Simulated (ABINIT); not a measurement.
**MgO (Fm-3m): a self-consistent loop beyond G0W0, cycle by cycle**

Wanted: G0W0 and self-consistent gaps of MgO (Fm-3m), with the cost of the cycles.

Method: PBE and many-body steps on it, plane waves, in ABINIT 10.8.3.

**Experimental background.**

- Gap 7.83 eV: literature experimental gap; bulk crystal (quoted in “Electronic structure of alkaline earth and post-transition metal oxides”, 2009, arxiv:0908.1581).

Most raw output is cut from this account.

### 1. Starting point

It takes space group Fm-3m (No. 225, cubic). Conventional cell: a = 4.194 Å, b = 4.194 Å, c = 4.194 Å, α = 90.00°, β = 90.00°, γ = 90.00°. Mg has 6 O at 2.10 Å nearest. Nearest to O lie 6 Mg at 2.10 Å. Farther neighbours and most contacts between anions are not listed.

The cell and positions are those that the Materials Project relaxed with its own functionals (PBE, PBE+U or r2SCAN), kept fixed.

### 2. Empty states on the mesh, 6×6×6 mesh, 100 bands

This step: ABINIT 10.8.3; DFT, PBE, plane waves, norm-conserving pseudopotentials.

The sums over transitions need many empty states on a uniform mesh; this step solves for them.

Contents of run.abi:

```
acell 3*1.0 Angstrom
rprim 
  -0.000000000000 2.097001392700 2.097001392700
  2.097001392700 -0.000000000000 2.097001392700
  2.097001392700 2.097001392700 -0.000000000000
ntypat 2
znucl 12 8
natom 2
typat 1 2
xred 
  0.000000000000 0.000000000000 0.000000000000
  0.500000000000 0.500000000000 0.500000000000
pp_dirpath "pseudos"
pseudos "Mg.upf, O.upf"
ecut 38
ngkpt 6 6 6
nshiftk 1
shiftk 0 0 0
kptopt 1
chksymbreak 0
irdden 1
istwfk *1
nband 100
prtvol 0
optdriver 6
gwr_task "HDIAGO"
paral_kgb 0
occopt 1
indata_prefix "in"
outdata_prefix "out"
tmpdata_prefix "tmp"
```

Command:

```
$ OMP_NUM_THREADS=1 mpirun -n 4 abinit run.abi > log
```

Elapsed: 11 s, on 4 MPI ranks of Arm Neoverse V1, shared host; peak memory 0.71 GiB.

This step gave:

```yaml
gap: 4.895 eV
k_of_the_valence_top: 0, 0, 0
k_of_the_conduction_bottom: 0, 0, 0
least_direct_gap: 4.895 eV
k_points_computed: 16
lowest_point_of_the_top_converged_band_above_the_valence_top: 144.9583 eV
```

On this mesh the gap is 4.895 eV.

The density comes from a self-consistent run that is not shown.

### 3. Screening, 6×6×6 mesh, 92 bands, screening to 217.7 eV

The RPA dielectric matrix is built and inverted for each q.

This step: RPA screening on PBE, plane waves, norm-conserving pseudopotentials.

Edit run.abi of step 2 so:

```diff
@@ -20,10 +20,11 @@
 chksymbreak 0
-irdden 1
 istwfk *1
-nband 100
-prtvol 0
-optdriver 6
-gwr_task "HDIAGO"
-paral_kgb 0
 occopt 1
+irdwfk 1
+optdriver 3
+nband 92
+ecuteps 8
+inclvkb 2
+awtr 1
+symchi 1
 indata_prefix "in"
```

Wall time 63 s (4 MPI ranks); peak memory 0.77 GiB.

This step gave:

| Quantity | Value |
| --- | --- |
| ε∞ with local fields, on this mesh, along the program's q direction | 3.018 |
| the same without local fields | 3.236 |
| plasma frequency | 34.59 eV |
| plane waves in the screening matrix | 137 |

Local fields lower ε∞ by 7 %.

### 4. G0W0

The self-energy is evaluated for the states that the input lists, and the levels follow from it, in one-shot runs by the linearised quasiparticle equation.

This step: G0W0 on PBE, plane waves, norm-conserving pseudopotentials.

Edit run.abi of step 3 so:

```diff
@@ -23,8 +23,15 @@
 irdwfk 1
-optdriver 3
+optdriver 4
 nband 92
+gwcalctyp 0
+ecutsigx 38
+symsigma 1
+nkptgw 1
+kptgw 
+  0.0000000000 0.0000000000 0.0000000000
+bdgw 
+  6 12
 ecuteps 8
-inclvkb 2
-awtr 1
-symchi 1
+irdscr 1
+ppmodel 1
 indata_prefix "in"
```

Run time: 4.8 s. Hardware: 4 MPI ranks; peak memory 0.54 GiB.

This step gave:

```
G0W0 gap on the points computed              : 7.194 eV
starting gap on the mesh                     : 4.895 eV
k of the valence top                         : 0, 0, 0
k of the conduction bottom                   : 0, 0, 0
Z at the valence top                         : 0.808
Z at the conduction bottom                   : 0.856
least direct G0W0 gap on the computed points : 7.194 eV
```

The gap on the mesh goes from 4.89 eV to 7.19 eV, a correction of +2.30 eV.

### 5. Self-consistent COHSEX, cycle 1

This step: self-consistent COHSEX on PBE, plane waves, norm-conserving pseudopotentials.

Edit run.abi of step 4 so:

```diff
@@ -25,13 +25,43 @@
 nband 92
-gwcalctyp 0
+gwcalctyp 27
 ecutsigx 38
-symsigma 1
-nkptgw 1
+symsigma 0
+nkptgw 16
 kptgw 
   0.0000000000 0.0000000000 0.0000000000
+  0.1666666667 0.0000000000 0.0000000000
+  0.3333333333 0.0000000000 0.0000000000
+  0.5000000000 0.0000000000 0.0000000000
+  0.1666666667 0.1666666667 0.0000000000
+  0.3333333333 0.1666666667 0.0000000000
+  0.5000000000 0.1666666667 0.0000000000
+  -0.3333333333 0.1666666667 0.0000000000
+  -0.1666666667 0.1666666667 0.0000000000
+  0.3333333333 0.3333333333 0.0000000000
+  0.5000000000 0.3333333333 0.0000000000
+  -0.3333333333 0.3333333333 0.0000000000
+  0.5000000000 0.5000000000 0.0000000000
+  0.5000000000 0.3333333333 0.1666666667
+  -0.3333333333 0.3333333333 0.1666666667
+  -0.3333333333 0.5000000000 0.1666666667
 bdgw 
-  6 12
+  1 15
+  1 15
+  1 15
+  1 15
+  1 15
+  1 15
+  1 15
+  1 15
+  1 15
+  1 15
+  1 15
+  1 15
+  1 15
+  1 15
+  1 15
+  1 15
 ecuteps 8
 irdscr 1
-ppmodel 1
+rhoqpmix 0.3
 indata_prefix "in"
```

It took 1.8 min on 4 MPI ranks; peak memory 0.98 GiB; 7.1 min of CPU time.

Numbers from this step:

```yaml
quasiparticle_gap_on_the_mesh: 9.159 eV
gap_of_the_density_functional_on_the_mesh: 4.895 eV
k_of_the_valence_top: 0, 0, 0
k_of_the_conduction_bottom: 0, 0, 0
z_at_the_valence_top: 1
z_at_the_conduction_bottom: 1
least_direct_quasiparticle_gap_on_the_computed_points: 9.159 eV
```

Against G0W0 in ABINIT (6×6×6 mesh, 92 bands, screening to 217.7 eV, Godby-Needs plasmon pole), the gap moves by +1.965 eV.

### 6. Screening, 6×6×6 mesh, 92 bands, screening to 217.7 eV

This step: RPA screening on PBE, plane waves, norm-conserving pseudopotentials.

Contents of run.abi:

```
acell 3*1.0 Angstrom
rprim 
  -0.000000000000 2.097001392700 2.097001392700
  2.097001392700 -0.000000000000 2.097001392700
  2.097001392700 2.097001392700 -0.000000000000
ntypat 2
znucl 12 8
natom 2
typat 1 2
xred 
  0.000000000000 0.000000000000 0.000000000000
  0.500000000000 0.500000000000 0.500000000000
pp_dirpath "pseudos"
pseudos "Mg.upf, O.upf"
ecut 38
ngkpt 6 6 6
nshiftk 1
shiftk 0 0 0
kptopt 1
chksymbreak 0
istwfk *1
occopt 1
irdwfk 1
optdriver 3
nband 92
ecuteps 8
inclvkb 2
awtr 1
symchi 1
gwcalctyp 27
nfreqre 1
nfreqim 0
mbpt_sciss 4.619 eV
nqptdm 1
qptdm 
  0 0 0
indata_prefix "in"
outdata_prefix "out"
tmpdata_prefix "tmp"
```

Wall time 3.5 s (4 MPI ranks); peak memory 0.66 GiB; 14 s of CPU time.

Numbers from this step:

| Quantity | Value |
| --- | --- |
| ε∞ with local fields, on this mesh, along the program's q direction | 2.478 |
| the same without local fields | 2.613 |
| plasma frequency | 34.59 eV |
| plane waves in the screening matrix | 137 |

This screening uses the functional's bands under a rigid shift, the mean opening of the cycle before.

### 7. Screening, 6×6×6 mesh, 92 bands, screening to 217.7 eV

This step: RPA screening on PBE from quasiparticle energies and orbitals, plane waves, norm-conserving pseudopotentials.

Edit run.abi of step 6 so:

```diff
@@ -32,6 +32,20 @@
 nfreqim 0
-mbpt_sciss 4.619 eV
-nqptdm 1
+irdqps 1
+nqptdm 15
 qptdm 
-  0 0 0
+  0.1666666667 0.0000000000 0.0000000000
+  0.3333333333 0.0000000000 0.0000000000
+  0.5000000000 0.0000000000 0.0000000000
+  0.1666666667 0.1666666667 0.0000000000
+  0.3333333333 0.1666666667 0.0000000000
+  0.5000000000 0.1666666667 0.0000000000
+  -0.3333333333 0.1666666667 0.0000000000
+  -0.1666666667 0.1666666667 0.0000000000
+  0.3333333333 0.3333333333 0.0000000000
+  0.5000000000 0.3333333333 0.0000000000
+  -0.3333333333 0.3333333333 0.0000000000
+  0.5000000000 0.5000000000 0.0000000000
+  0.5000000000 0.3333333333 0.1666666667
+  -0.3333333333 0.3333333333 0.1666666667
+  -0.3333333333 0.5000000000 0.1666666667
 indata_prefix "in"
```

Contents of mrgscr.stdin:

```
2
merged
q0_SCR
out_SCR
1
```

Command:

```
$ OMP_NUM_THREADS=1 mpirun -n 4 abinit run.abi > log; mrgscr < mrgscr.stdin
```

It took 56 s on 4 MPI ranks; peak memory 0.74 GiB.

Numbers from this step:

```
plasma frequency                    : 34.59 eV
plane waves in the screening matrix : 137
```

This screening reads the quasiparticle levels of the cycle before.

### 8. Self-consistent COHSEX, cycle 2

The corrected levels of the last cycle go back in.

This step: self-consistent COHSEX on PBE, plane waves, norm-conserving pseudopotentials.

Edit run.abi of step 7 so:

```diff
@@ -23,14 +23,10 @@
 irdwfk 1
-optdriver 3
+optdriver 4
 nband 92
-ecuteps 8
-inclvkb 2
-awtr 1
-symchi 1
 gwcalctyp 27
-nfreqre 1
-nfreqim 0
-irdqps 1
-nqptdm 15
-qptdm 
+ecutsigx 38
+symsigma 0
+nkptgw 16
+kptgw 
+  0.0000000000 0.0000000000 0.0000000000
   0.1666666667 0.0000000000 0.0000000000
@@ -50,2 +46,23 @@
   -0.3333333333 0.5000000000 0.1666666667
+bdgw 
+  1 15
+  1 15
+  1 15
+  1 15
+  1 15
+  1 15
+  1 15
+  1 15
+  1 15
+  1 15
+  1 15
+  1 15
+  1 15
+  1 15
+  1 15
+  1 15
+ecuteps 8
+irdscr 1
+irdqps 1
+rhoqpmix 0.3
 indata_prefix "in"
```

Command:

```
$ OMP_NUM_THREADS=1 mpirun -n 4 abinit run.abi > log
```

Wall time 1.8 min (4 MPI ranks); peak memory 0.97 GiB; 7.2 min of CPU time.

This step gave:

```
quasiparticle gap on the mesh                         : 10.12 eV
gap of the density functional on the mesh             : 4.895 eV
k of the valence top                                  : 0, 0, 0
k of the conduction bottom                            : 0, 0, 0
least direct quasiparticle gap on the computed points : 10.12 eV
```

Against the cycle before, the gap moves by +0.962 eV.

### 9. Screening, 6×6×6 mesh, 92 bands, screening to 217.7 eV

This step: RPA screening on PBE, plane waves, norm-conserving pseudopotentials.

Contents of run.abi:

```
acell 3*1.0 Angstrom
rprim 
  -0.000000000000 2.097001392700 2.097001392700
  2.097001392700 -0.000000000000 2.097001392700
  2.097001392700 2.097001392700 -0.000000000000
ntypat 2
znucl 12 8
natom 2
typat 1 2
xred 
  0.000000000000 0.000000000000 0.000000000000
  0.500000000000 0.500000000000 0.500000000000
pp_dirpath "pseudos"
pseudos "Mg.upf, O.upf"
ecut 38
ngkpt 6 6 6
nshiftk 1
shiftk 0 0 0
kptopt 1
chksymbreak 0
istwfk *1
occopt 1
irdwfk 1
optdriver 3
nband 92
ecuteps 8
inclvkb 2
awtr 1
symchi 1
gwcalctyp 27
nfreqre 1
nfreqim 0
mbpt_sciss 5.616 eV
nqptdm 1
qptdm 
  0 0 0
indata_prefix "in"
outdata_prefix "out"
tmpdata_prefix "tmp"
```

Run time: 3.5 s. Hardware: 4 MPI ranks; peak memory 0.66 GiB.

Numbers from this step:

```
ε∞ with local fields, on this mesh, along the program's q direction : 2.401
the same without local fields                                       : 2.526
plasma frequency                                                    : 34.59 eV
plane waves in the screening matrix                                 : 137
```

This screening uses the functional's bands under a rigid shift, the mean opening of the cycle before.

### 10. Screening, 6×6×6 mesh, 92 bands, screening to 217.7 eV

This step: RPA screening on PBE from quasiparticle energies and orbitals, plane waves, norm-conserving pseudopotentials.

Edit run.abi of step 9 so:

```diff
@@ -32,6 +32,20 @@
 nfreqim 0
-mbpt_sciss 5.616 eV
-nqptdm 1
+irdqps 1
+nqptdm 15
 qptdm 
-  0 0 0
+  0.1666666667 0.0000000000 0.0000000000
+  0.3333333333 0.0000000000 0.0000000000
+  0.5000000000 0.0000000000 0.0000000000
+  0.1666666667 0.1666666667 0.0000000000
+  0.3333333333 0.1666666667 0.0000000000
+  0.5000000000 0.1666666667 0.0000000000
+  -0.3333333333 0.1666666667 0.0000000000
+  -0.1666666667 0.1666666667 0.0000000000
+  0.3333333333 0.3333333333 0.0000000000
+  0.5000000000 0.3333333333 0.0000000000
+  -0.3333333333 0.3333333333 0.0000000000
+  0.5000000000 0.5000000000 0.0000000000
+  0.5000000000 0.3333333333 0.1666666667
+  -0.3333333333 0.3333333333 0.1666666667
+  -0.3333333333 0.5000000000 0.1666666667
 indata_prefix "in"
```

mrgscr.stdin is that of step 7.

Command:

```
$ OMP_NUM_THREADS=1 mpirun -n 4 abinit run.abi > log; mrgscr < mrgscr.stdin
```

Run time: 57 s. Hardware: 4 MPI ranks; peak memory 0.74 GiB.

This step gave:

```
plasma frequency                    : 34.59 eV
plane waves in the screening matrix : 137
```

This screening reads the quasiparticle levels of the cycle before.

### 11. Self-consistent COHSEX, cycle 3

This step: self-consistent COHSEX on PBE, plane waves, norm-conserving pseudopotentials.

Edit run.abi of step 10 so:

```diff
@@ -23,14 +23,10 @@
 irdwfk 1
-optdriver 3
+optdriver 4
 nband 92
-ecuteps 8
-inclvkb 2
-awtr 1
-symchi 1
 gwcalctyp 27
-nfreqre 1
-nfreqim 0
-irdqps 1
-nqptdm 15
-qptdm 
+ecutsigx 38
+symsigma 0
+nkptgw 16
+kptgw 
+  0.0000000000 0.0000000000 0.0000000000
   0.1666666667 0.0000000000 0.0000000000
@@ -50,2 +46,23 @@
   -0.3333333333 0.5000000000 0.1666666667
+bdgw 
+  1 15
+  1 15
+  1 15
+  1 15
+  1 15
+  1 15
+  1 15
+  1 15
+  1 15
+  1 15
+  1 15
+  1 15
+  1 15
+  1 15
+  1 15
+  1 15
+ecuteps 8
+irdscr 1
+irdqps 1
+rhoqpmix 0.3
 indata_prefix "in"
```

Command:

```
$ OMP_NUM_THREADS=1 mpirun -n 4 abinit run.abi > log
```

It took 1.8 min on 4 MPI ranks; peak memory 0.97 GiB.

Numbers from this step:

* quasiparticle gap on the mesh: 10.24 eV
* gap of the density functional on the mesh: 4.895 eV
* k of the valence top: 0, 0, 0
* k of the conduction bottom: 0, 0, 0
* least direct quasiparticle gap on the computed points: 10.24 eV

Against the cycle before, the gap moves by +0.121 eV.

### 12. Screening, 6×6×6 mesh, 92 bands, screening to 217.7 eV

This step: RPA screening on PBE, plane waves, norm-conserving pseudopotentials.

Contents of run.abi:

```
acell 3*1.0 Angstrom
rprim 
  -0.000000000000 2.097001392700 2.097001392700
  2.097001392700 -0.000000000000 2.097001392700
  2.097001392700 2.097001392700 -0.000000000000
ntypat 2
znucl 12 8
natom 2
typat 1 2
xred 
  0.000000000000 0.000000000000 0.000000000000
  0.500000000000 0.500000000000 0.500000000000
pp_dirpath "pseudos"
pseudos "Mg.upf, O.upf"
ecut 38
ngkpt 6 6 6
nshiftk 1
shiftk 0 0 0
kptopt 1
chksymbreak 0
istwfk *1
occopt 1
irdwfk 1
optdriver 3
nband 92
ecuteps 8
inclvkb 2
awtr 1
symchi 1
gwcalctyp 27
nfreqre 1
nfreqim 0
mbpt_sciss 5.737 eV
nqptdm 1
qptdm 
  0 0 0
indata_prefix "in"
outdata_prefix "out"
tmpdata_prefix "tmp"
```

Wall time 3.5 s (4 MPI ranks); peak memory 0.66 GiB.

This step gave:

| Quantity | Value |
| --- | --- |
| ε∞ with local fields, on this mesh, along the program's q direction | 2.392 |
| the same without local fields | 2.516 |
| plasma frequency | 34.59 eV |
| plane waves in the screening matrix | 137 |

This screening uses the functional's bands under a rigid shift, the mean opening of the cycle before.

### 13. Screening, 6×6×6 mesh, 92 bands, screening to 217.7 eV

This step: RPA screening on PBE from quasiparticle energies and orbitals, plane waves, norm-conserving pseudopotentials.

Edit run.abi of step 12 so:

```diff
@@ -32,6 +32,20 @@
 nfreqim 0
-mbpt_sciss 5.737 eV
-nqptdm 1
+irdqps 1
+nqptdm 15
 qptdm 
-  0 0 0
+  0.1666666667 0.0000000000 0.0000000000
+  0.3333333333 0.0000000000 0.0000000000
+  0.5000000000 0.0000000000 0.0000000000
+  0.1666666667 0.1666666667 0.0000000000
+  0.3333333333 0.1666666667 0.0000000000
+  0.5000000000 0.1666666667 0.0000000000
+  -0.3333333333 0.1666666667 0.0000000000
+  -0.1666666667 0.1666666667 0.0000000000
+  0.3333333333 0.3333333333 0.0000000000
+  0.5000000000 0.3333333333 0.0000000000
+  -0.3333333333 0.3333333333 0.0000000000
+  0.5000000000 0.5000000000 0.0000000000
+  0.5000000000 0.3333333333 0.1666666667
+  -0.3333333333 0.3333333333 0.1666666667
+  -0.3333333333 0.5000000000 0.1666666667
 indata_prefix "in"
```

mrgscr.stdin is that of step 10.

Command:

```
$ OMP_NUM_THREADS=1 mpirun -n 4 abinit run.abi > log; mrgscr < mrgscr.stdin
```

Run time: 57 s. Hardware: 4 MPI ranks; peak memory 0.74 GiB; 3.8 min of CPU time.

Numbers from this step:

```yaml
plasma_frequency: 34.59 eV
plane_waves_in_the_screening_matrix: 137
```

This screening reads the quasiparticle levels of the cycle before.

### 14. Self-consistent COHSEX, cycle 4

This step: self-consistent COHSEX on PBE, plane waves, norm-conserving pseudopotentials.

Edit run.abi of step 13 so:

```diff
@@ -23,14 +23,10 @@
 irdwfk 1
-optdriver 3
+optdriver 4
 nband 92
-ecuteps 8
-inclvkb 2
-awtr 1
-symchi 1
 gwcalctyp 27
-nfreqre 1
-nfreqim 0
-irdqps 1
-nqptdm 15
-qptdm 
+ecutsigx 38
+symsigma 0
+nkptgw 16
+kptgw 
+  0.0000000000 0.0000000000 0.0000000000
   0.1666666667 0.0000000000 0.0000000000
@@ -50,2 +46,23 @@
   -0.3333333333 0.5000000000 0.1666666667
+bdgw 
+  1 15
+  1 15
+  1 15
+  1 15
+  1 15
+  1 15
+  1 15
+  1 15
+  1 15
+  1 15
+  1 15
+  1 15
+  1 15
+  1 15
+  1 15
+  1 15
+ecuteps 8
+irdscr 1
+irdqps 1
+rhoqpmix 0.3
 indata_prefix "in"
```

Command:

```
$ OMP_NUM_THREADS=1 mpirun -n 4 abinit run.abi > log
```

Run time: 1.8 min. Hardware: 4 MPI ranks; peak memory 0.97 GiB; 7.1 min of CPU time.

Numbers from this step:

- quasiparticle gap on the mesh: 10.15 eV
- gap of the density functional on the mesh: 4.895 eV
- k of the valence top: 0, 0, 0
- k of the conduction bottom: 0, 0, 0
- least direct quasiparticle gap on the computed points: 10.15 eV

Against the cycle before, the gap moves by −0.091 eV.

### 15. Screening, 6×6×6 mesh, 92 bands, screening to 217.7 eV

This step: RPA screening on PBE, plane waves, norm-conserving pseudopotentials.

Contents of run.abi:

```
acell 3*1.0 Angstrom
rprim 
  -0.000000000000 2.097001392700 2.097001392700
  2.097001392700 -0.000000000000 2.097001392700
  2.097001392700 2.097001392700 -0.000000000000
ntypat 2
znucl 12 8
natom 2
typat 1 2
xred 
  0.000000000000 0.000000000000 0.000000000000
  0.500000000000 0.500000000000 0.500000000000
pp_dirpath "pseudos"
pseudos "Mg.upf, O.upf"
ecut 38
ngkpt 6 6 6
nshiftk 1
shiftk 0 0 0
kptopt 1
chksymbreak 0
istwfk *1
occopt 1
irdwfk 1
optdriver 3
nband 92
ecuteps 8
inclvkb 2
awtr 1
symchi 1
gwcalctyp 27
nfreqre 1
nfreqim 0
mbpt_sciss 5.652 eV
nqptdm 1
qptdm 
  0 0 0
indata_prefix "in"
outdata_prefix "out"
tmpdata_prefix "tmp"
```

Elapsed: 3.5 s, on 4 MPI ranks; peak memory 0.66 GiB.

Numbers from this step:

```
ε∞ with local fields, on this mesh, along the program's q direction : 2.398
the same without local fields                                       : 2.523
plasma frequency                                                    : 34.59 eV
plane waves in the screening matrix                                 : 137
```

This screening uses the functional's bands under a rigid shift, the mean opening of the cycle before.

### 16. Screening, 6×6×6 mesh, 92 bands, screening to 217.7 eV

This step: RPA screening on PBE from quasiparticle energies and orbitals, plane waves, norm-conserving pseudopotentials.

Edit run.abi of step 15 so:

```diff
@@ -32,6 +32,20 @@
 nfreqim 0
-mbpt_sciss 5.652 eV
-nqptdm 1
+irdqps 1
+nqptdm 15
 qptdm 
-  0 0 0
+  0.1666666667 0.0000000000 0.0000000000
+  0.3333333333 0.0000000000 0.0000000000
+  0.5000000000 0.0000000000 0.0000000000
+  0.1666666667 0.1666666667 0.0000000000
+  0.3333333333 0.1666666667 0.0000000000
+  0.5000000000 0.1666666667 0.0000000000
+  -0.3333333333 0.1666666667 0.0000000000
+  -0.1666666667 0.1666666667 0.0000000000
+  0.3333333333 0.3333333333 0.0000000000
+  0.5000000000 0.3333333333 0.0000000000
+  -0.3333333333 0.3333333333 0.0000000000
+  0.5000000000 0.5000000000 0.0000000000
+  0.5000000000 0.3333333333 0.1666666667
+  -0.3333333333 0.3333333333 0.1666666667
+  -0.3333333333 0.5000000000 0.1666666667
 indata_prefix "in"
```

mrgscr.stdin is that of step 13.

Command:

```
$ OMP_NUM_THREADS=1 mpirun -n 4 abinit run.abi > log; mrgscr < mrgscr.stdin
```

Wall time 57 s (4 MPI ranks); peak memory 0.74 GiB; 3.8 min of CPU time.

Numbers from this step:

* plasma frequency: 34.59 eV
* plane waves in the screening matrix: 137

This screening reads the quasiparticle levels of the cycle before.

### 17. Self-consistent COHSEX, cycle 5

This step: self-consistent COHSEX on PBE, plane waves, norm-conserving pseudopotentials.

Edit run.abi of step 16 so:

```diff
@@ -23,14 +23,10 @@
 irdwfk 1
-optdriver 3
+optdriver 4
 nband 92
-ecuteps 8
-inclvkb 2
-awtr 1
-symchi 1
 gwcalctyp 27
-nfreqre 1
-nfreqim 0
-irdqps 1
-nqptdm 15
-qptdm 
+ecutsigx 38
+symsigma 0
+nkptgw 16
+kptgw 
+  0.0000000000 0.0000000000 0.0000000000
   0.1666666667 0.0000000000 0.0000000000
@@ -50,2 +46,23 @@
   -0.3333333333 0.5000000000 0.1666666667
+bdgw 
+  1 15
+  1 15
+  1 15
+  1 15
+  1 15
+  1 15
+  1 15
+  1 15
+  1 15
+  1 15
+  1 15
+  1 15
+  1 15
+  1 15
+  1 15
+  1 15
+ecuteps 8
+irdscr 1
+irdqps 1
+rhoqpmix 0.3
 indata_prefix "in"
```

Command:

```
$ OMP_NUM_THREADS=1 mpirun -n 4 abinit run.abi > log
```

Run time: 1.8 min. Hardware: 4 MPI ranks; peak memory 0.97 GiB; 7.1 min of CPU time.

Numbers from this step:

| Item | Value |
| --- | --- |
| quasiparticle gap on the mesh | 10.05 eV |
| gap of the density functional on the mesh | 4.895 eV |
| k of the valence top | 0, 0, 0 |
| k of the conduction bottom | 0, 0, 0 |
| least direct quasiparticle gap on the computed points | 10.05 eV |

Against the cycle before, the gap moves by −0.101 eV.

[end of part 1 of 2]

[Paths, hosts, dates, memory and timing lines, banners, echoed tables and standing remarks are left out of the program output.]

[Logs are printed without paths, hosts, clocks, repeated set-up lines and the standing remarks that a program may print on its own settings, such as how far it seeks lower states.]

[Runs of the session that timed out or met a known fault of the program may be left out.]

[Hosts, paths, dates, database ids (printed as entryN), source tags and the programs' standing remarks are cut or masked in the printed files.]

[G0W0 gaps are taken among the corrected bands and points alone; a level outside them can change the order at an edge.]

[Where the unnamed code stands beside ABINIT at settings called matched, ABINIT's density can come from a denser mesh and the files from another edition; pairs whose starting gaps differed by over 0.03 eV were left out, so agreement reads better than it is.]
